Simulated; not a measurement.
# Na2WO4 (Fd-3m): H_O, q = +1, part 2 of 2

Aim: the structure, spin and electronic states of H_O in Na2WO4 (Fd-3m) with charge +1. The model is a cell of 56 host atoms with 1 O taken out and 1 H put in.

Plane-wave PAW DFT, PBEsol; relaxation and single points of a defect supercell at fixed charge in a uniform background.

So far: The structure; Geometry, PBEsol.

**3. Single point**

Level of this step: plane-wave PAW DFT, PBEsol; single point of a charged defect supercell on the structure relaxed with PBEsol.

Defect states can disperse in a cell of this size, so the energy is taken again at a 2×2×2 shifted mesh, on the relaxed structure. This run also reports how far each state near the gap is spread.

The sampling is now a 2×2×2 shifted mesh.

qp1.point/input.yaml reads:

```yaml
crystal:
  checkpoint: "../qp1.relax.run"
  host: checkpoint
total_charge: 1
basis:
  ecutwfc: 420
  xc_grid: 2
hamiltonian:
  xc: pbesol
kpoints:
  mp_grid: { grid: [2, 2, 2], shift: [0.5, 0.5, 0.5] }
scf:
  occupations: { method: fermi_dirac, width: 0.01 }
  max_iter: 60
output:
  forces: true
  eigenvalues: true
  charged_corrections:
    epsilon: 2.87
    static_epsilon: 6.09
    defect_position: [0.386712, 0.386712, 0.386712]
  eigenstates: { localisation: true }
  populations: true
  band_densities: [{ bands: [v1, v1] }, { bands: [c1, c1] }]
  write_density: true
  write_potential: true
  volumetric_format: npy
checkpoint:
  read: "../qp1.relax.run"
  write: "../qp1.point.run"
  compress: false
  write_wavefunctions: false
  write_every: 100000
```

Started as:

```sh
$ dft run input.yaml --threads 4 --pin off --max-ram 7536MiB --backend cpu --events-out ev --progress --plain --runs-dir out
```

Numbers of over 12 decimals in the logs are rounded to 6 here.

The log of the run:

```text
[...]
Warning: at least one further symmetry operation maps every atom of the structure, as the run holds it, onto an atom to within 1.83e-5 (fractional), and is not used: to satisfy it, and what else the atoms miss by up to 2.00e-5, twice [...]
crystal.checkpoint: the structure is that of <dir>, a `relax` run, at its step 6: its result, under pbesol at a charge of 1 e; 56 atoms read, 0 with a starting moment; crystal.structure_sha256 for this input is
[...]
Crystal: 56 atoms, lattice volume = 755.835 Å³
Basis set: ecut = 420 eV, 14771 PW (Γ), exchange–correlation on 128×128×128 points (8 copies of the dense FFT grid, shifted against one another)
Bands: 277, of which v1, the nominal top of the filled ones, is band 221 counted from 1 (220 counted from 0)
Symmetry: 1 space group operations
[...]
k-points: 4 of 8 (time reversal used)
[...]
Stability of the state it starts from, as read at its close in the unpolarized treatment: not read negative (Ritz values of 1 − χ₀K, real part plus size of imaginary part, from 1.1 to 1.6, by its mixing steps under no symmetry)
[...]
iter 1 solved again at ethr=4.46e-7 eV; its pass at ethr=3.10e-3 eV (dr2=1.97e-3 eV) is discarded
[...]
SCF iter   6: F=-123113.337778 eV  HF=-123113.337778 eV  |F-HF|=1.15e-9  |Δ(HF+E_count)|=   2.02e-8  Δρ=2.19e-6  dr2=3.63e-8  ethr=2.26e-11  ⟨swp⟩=8.0  Hψ=5932  notcnv=0
SCF 1 converged in 6 iterations: F = -123113.337778 eV  dr2 = 3.63e-8
[...]
SCF converged after 6 iterations
Free energy (F): -123113.337778 eV
[...]
Internal energy: -123113.337778 eV  (E = F + TS)
E sigma→0 (E₀):  -123113.337778 eV
Fermi energy:    6.185593 eV
[...]
--- Forces (eV/Å), atoms counted from 1 ---
  atom   1  Na    -0.00124937    -0.00040185    -0.00044666
  atom   2  Na    -0.00002544    -0.00001943     0.00007927
  [... 2 atoms left out ...]
  atom   5  Na    -0.00054687    -0.00124070    -0.00046823
  [... 3 atoms left out ...]
  atom   9  Na    -0.00045053    -0.00049725    -0.00151292
  [... 14 atoms left out ...]
  atom  24  W     -0.00959339    -0.00975465    -0.01015810
  [... 6 atoms left out ...]
  atom  31  O      0.00165375    -0.00113183     0.00274609
  [... 3 atoms left out ...]
  atom  35  O      0.00173874     0.00263108    -0.00107622
  [... 6 atoms left out ...]
  atom  42  O      0.00333679    -0.00449834    -0.00440481
  [... 4 atoms left out ...]
  atom  47  O     -0.00442949     0.00334749    -0.00469260
  [... 4 atoms left out ...]
  atom  52  O     -0.00452424    -0.00455472     0.00345880
  atom  53  H      0.01555138     0.01549638     0.01556118
  [... 3 atoms left out ...]
  max |Σ_I F_I| component: 1.31e-4 eV/Å
--- Charged-cell corrections in eV (Makov–Payne, q = +1.000 e, ε = 2.870 of the electrons, 6.090 with the ions) ---
[...]
E_corr1          = +0.781392  (monopole, q²α_M/2εL)
  F Makov-Payne    = n/a  (the rows are of the electrons' constant alone; dft place-levels tells what screens the charge)
[...]
--- Band table (eV) ---
[...]
[... further k-points left out ...]
--- Löwdin populations: 56 sites ---
  site symbol       q [e]
     0     Na      8.2578
     1     Na      8.2591
  [... 2 atoms left out ...]
     4     Na      8.2578
  [... 3 atoms left out ...]
     8     Na      8.2578
  [... 14 atoms left out ...]
    23      W     12.3958
  [... 6 atoms left out ...]
    30      O      6.7416
  [... 3 atoms left out ...]
    34      O      6.7416
  [... 6 atoms left out ...]
    41      O      6.6148
  [... 4 atoms left out ...]
    46      O      6.6148
  [... 4 atoms left out ...]
    51      O      6.6148
    52      H      1.2252
  [... 3 atoms left out ...]
  spilling = 0.004516 (of n_electrons = 442.000000)
--- Band densities, each state counted as filled ---
  window                                       electrons  max residual (eV)  cut levels
  bands: [v1, v1]                               2.000000             2.8e-9           0
  bands: [c1, c1]                               2.000000             6.0e-5           1
```

Elapsed: 57 s, on 4 threads of Arm Neoverse V1, shared host; peak memory 3.8 GiB.

Under PBEsol at a 2×2×2 shifted mesh the largest force component on this structure is 0.02 eV/Å.

States next to the filling edge at the first k-point, on the run's own zero (eigenstates.tsv). The participation number counts the atoms that a state is spread over, of 56; bands count from 0.

```
spin  band  energy (eV)  occupation  participation  largest share on  share
both   215        4.208        2.00           17.5               O28   0.11
both   216        4.222        2.00           18.8               O40   0.14
both   217        4.222        2.00           18.8               O40   0.14
both   218        4.295        2.00           23.5               O56   0.08
both   219        4.295        2.00           23.5               O54   0.09
both   220        4.309        2.00           21.7               O43   0.07
both   221        8.074        0.00            3.7               W24   0.46
both   222        8.074        0.00            3.7               W24   0.46
both   223        9.038        0.00            7.1               W24   0.30
both   224        9.635        0.00           10.6               W17   0.24
both   225        9.635        0.00           10.6               W18   0.25
```

Under PBEsol at the first k-point of a 2×2×2 shifted mesh, the highest filled state is spread over 22 of 56 atoms, and the lowest empty one, 3.76 eV above it, is spread over 4 of 56 atoms.

Löwdin populations of the atoms near the centre, and their excess over far atoms of the same element, which can also hold differences between inequivalent host sites (the log counts sites from 0):

```
atom  distance from the centre (Å)  electrons  excess
 H53                          0.20      1.225       -
 W24                          1.94     12.396   0.140
 Na9                          2.57      8.258  -0.002
 Na5                          2.57      8.258  -0.002
 Na1                          2.58      8.258  -0.002
 O52                          2.96      6.615  -0.116
 O47                          2.97      6.615  -0.116
 O42                          2.97      6.615  -0.116
```

Smooth density of the highest filled band in the ac plane at fractional y = 0.387, through the centre, with atoms of Na and O and H within 0.45 Å of it.

Ten steps, logarithmic in the rise over the least value, from '_' (0.000 Å⁻³) to '@' (0.069 Å⁻³), each cell a mean:
```
____......__....::::..________________..::==++++==::
::__________..--++++--....____________..--**%%%%**==
::__________::++%%%%++==::..____..____..--**@@@@%%++
::__________::++%%@@@@**--..____________::==**%%##++
..__________::--**####**--..______________::--++++--
................--====--::__________________..::::..
..::--====::..__........____________________________
..--**####++::..______________....__________________
..--**%%@@##==..____________..::::..________....____
..::--**@@##==::______________..::::________________
____..==++==--..________________..__________________
______..::::..__________________________........____
______________________________________..::----::..__
______________________________________::==##**==..__
______..____________________________..--**@@%%++--..
______________________________________::++%%@@%%++::
______________________________....____..--**##**==::
..........________________..::----::____::--==--::..
..--====::..______________..--++**==::..........____
--++####++--..____________::++%%@@##==::__________..
==##@@@@##==::____________::==##%%%%++--..________..
--**%%@@%%++::..__..________..--**##++::__________..
::==**##**==::________________..--==--..____________
__::--==--::..__________________..........::::::..__
```
Columns run along a (9.1 Å), rows up along c (9.1 Å). Atoms in or near the plane, at fractional coordinates: Na at (0.10, 0.37), Na at (0.63, 0.88), Na at (0.37, 0.11), Na at (0.88, 0.63), O at (0.14, 0.63), O at (0.63, 0.14), O at (0.37, 0.85), O at (0.85, 0.37), O at (0.11, 0.11), O at (0.62, 0.62), H at (0.40, 0.40), O at (0.89, 0.89).

Smooth density of the lowest empty band in the ac plane at fractional y = 0.387, through the centre, with atoms of Na and O and H within 0.45 Å of it.

Values in Å⁻³, 13 rows by 16 columns, each cell a mean:
```
0.00 0.00 0.00 0.00 0.00 0.00 0.00 0.00 0.00 0.00 0.00 0.00 0.00 0.00 0.00 0.00
0.00 0.00 0.00 0.00 0.00 0.00 0.00 0.00 0.00 0.00 0.00 0.00 0.00 0.00 0.00 0.00
0.00 0.00 0.00 0.00 0.00 0.00 0.00 0.00 0.00 0.00 0.00 0.00 0.00 0.00 0.00 0.00
0.00 0.00 0.00 0.00 0.00 0.00 0.00 0.00 0.00 0.00 0.01 0.00 0.00 0.00 0.00 0.00
0.00 0.00 0.01 0.00 0.00 0.01 0.01 0.01 0.00 0.07 0.07 0.01 0.00 0.00 0.00 0.00
0.00 0.00 0.00 0.00 0.00 0.01 0.04 0.06 0.04 0.03 0.04 0.01 0.00 0.00 0.00 0.00
0.00 0.00 0.00 0.00 0.00 0.02 0.04 0.10 0.12 0.03 0.00 0.00 0.00 0.00 0.00 0.00
0.00 0.00 0.00 0.00 0.00 0.00 0.01 0.03 0.06 0.03 0.01 0.00 0.00 0.00 0.00 0.00
0.00 0.00 0.00 0.00 0.00 0.00 0.00 0.01 0.02 0.01 0.01 0.00 0.00 0.00 0.00 0.00
0.00 0.00 0.00 0.00 0.00 0.00 0.00 0.00 0.00 0.00 0.00 0.00 0.00 0.00 0.00 0.00
0.00 0.00 0.00 0.00 0.00 0.00 0.00 0.00 0.00 0.00 0.01 0.00 0.00 0.00 0.00 0.00
0.00 0.00 0.00 0.00 0.00 0.00 0.00 0.00 0.00 0.00 0.00 0.00 0.00 0.00 0.00 0.00
0.00 0.00 0.00 0.00 0.00 0.00 0.00 0.00 0.00 0.00 0.00 0.00 0.00 0.00 0.00 0.00
```
Columns run along a (9.1 Å), rows up along c (9.1 Å). Atoms in or near the plane, at fractional coordinates: Na at (0.10, 0.37), Na at (0.63, 0.88), Na at (0.37, 0.11), Na at (0.88, 0.63), O at (0.14, 0.63), O at (0.63, 0.14), O at (0.37, 0.85), O at (0.85, 0.37), O at (0.11, 0.11), O at (0.62, 0.62), H at (0.40, 0.40), O at (0.89, 0.89).

Electrostatic potential energy in the ac plane at fractional y = 0.387, through the centre, with atoms of Na and O and H within 0.45 Å of it. With pseudopotentials it is smooth inside the atoms' cores, unlike the true potential.

Values in eV, 13 rows by 16 columns, each cell a mean:
```
 -1   4   9  11  10   6   5   9   7  -6 -13   4  10  -1 -17  -4
  8   8   9   9   6 -26 -28   5   5 -30 -42  -6   8 -18 -39  -8
 11  10   8   5   4 -11 -11   9   9   1  -4   5   9   7   2   9
 10   8   2   3   3   6  10  11  10   7   6   9   8   3  -1   6
  9 -13 -36  -9   8   8   9   8   5 -29 -30   4   5 -26 -42  -6
  9   1 -12   4  10   9   7   3   0 -19 -17   7   7  -7 -18   2
  8   6   7   9  10   9   6   1  -1   4   8  11  10   9   8   8
  1 -29 -20   4   9   5 -21   1   5   6   9  10   5 -20 -12   8
  0 -31 -23   4   8   8   2   8   9   9   8   7   0 -28 -18   8
  9   6   6   8   8   8   8   9  11  10   7   3   3   6   9  10
  9  -7  -7   8   7  -5  -8   6   9 -13 -24   0   6   8  10  10
  1 -34 -32   4   3 -34 -40  -1   8 -14 -25   3  10   9   8   6
 -4  -3   2  10   7  -4  -6   5   9   8   8  10  11  10   6  -2
```
Columns run along a (9.1 Å; values clipped at the 3rd and 97th percentile), rows up along c (9.1 Å). Atoms in or near the plane, at fractional coordinates: Na at (0.10, 0.37), Na at (0.63, 0.88), Na at (0.37, 0.11), Na at (0.88, 0.63), O at (0.14, 0.63), O at (0.63, 0.14), O at (0.37, 0.85), O at (0.85, 0.37), O at (0.11, 0.11), O at (0.62, 0.62), H at (0.40, 0.40), O at (0.89, 0.89).

**4. Outcome**

- charge: +1
- total moment: none, the run has no spin polarisation
- energy gained in the first finished relaxation of this state as set up: 2.11 eV, from the randomly displaced start
- largest displacement from the ideal sites: 0.19 Å
- neighbours of H53: W 1.74, Na 2.71, Na 2.71, Na 2.71, O 2.80, O 2.80, O 2.80 Å
- correction by place-levels, image charge and alignment (PBEsol): 0.26 eV
- move of H53 off its site: 0.19 Å
- highest filled state at the first k-point: spread over 22 of 56 atoms
- lowest empty state at the first k-point: 3.76 eV above it, spread over 4 of 56 atoms

What this shows: At charge +1 the cell relaxes by 2.11 eV from its start (a figure that depends in part on that start) in its first finished relaxation; after the last one (PBEsol) atoms stand up to 0.19 Å from the ideal sites; at the first k-point the highest filled state is spread over 22 of 56 atoms and the lowest empty one lies 3.76 eV above it. place-levels (PBEsol) holds charge +1 at 0 μB, and puts (+2/+1) at 0.00 eV (with band filling) and (+1/0) at 3.60 eV above the valence top, with a gap of 4.98 eV. The energy fell by 2.109 eV from the randomly displaced start; against the sites as typed, Na1 ends farthest off, by 0.19 Å, once the mean shift is taken out. Against a neutral run at the same places, place-levels reads the difference in charge as narrow (1.21 Å where it is widest against the cell, wide from 1.58 Å); the carrier so read can be that of either run. What this leaves open: PBEsol makes the gap too small and tends to spread out bound carriers; spin–orbit coupling, which can matter with heavy atoms, is left out.

[Logs are printed without paths, hosts, clocks, repeated set-up lines and the standing remarks that a program may print on its own settings, such as how far it seeks lower states.]

[Hosts, paths, dates, database ids (printed as entryN), source tags and the programs' standing remarks are cut or masked in the printed files.]

[A defect's name tells the site on which it was built; relaxed atoms can leave that site.]

[For some hosts the program warned that the k-mesh of the response run may be too coarse for force constants and the static dielectric constant; such warnings are not shown here.]
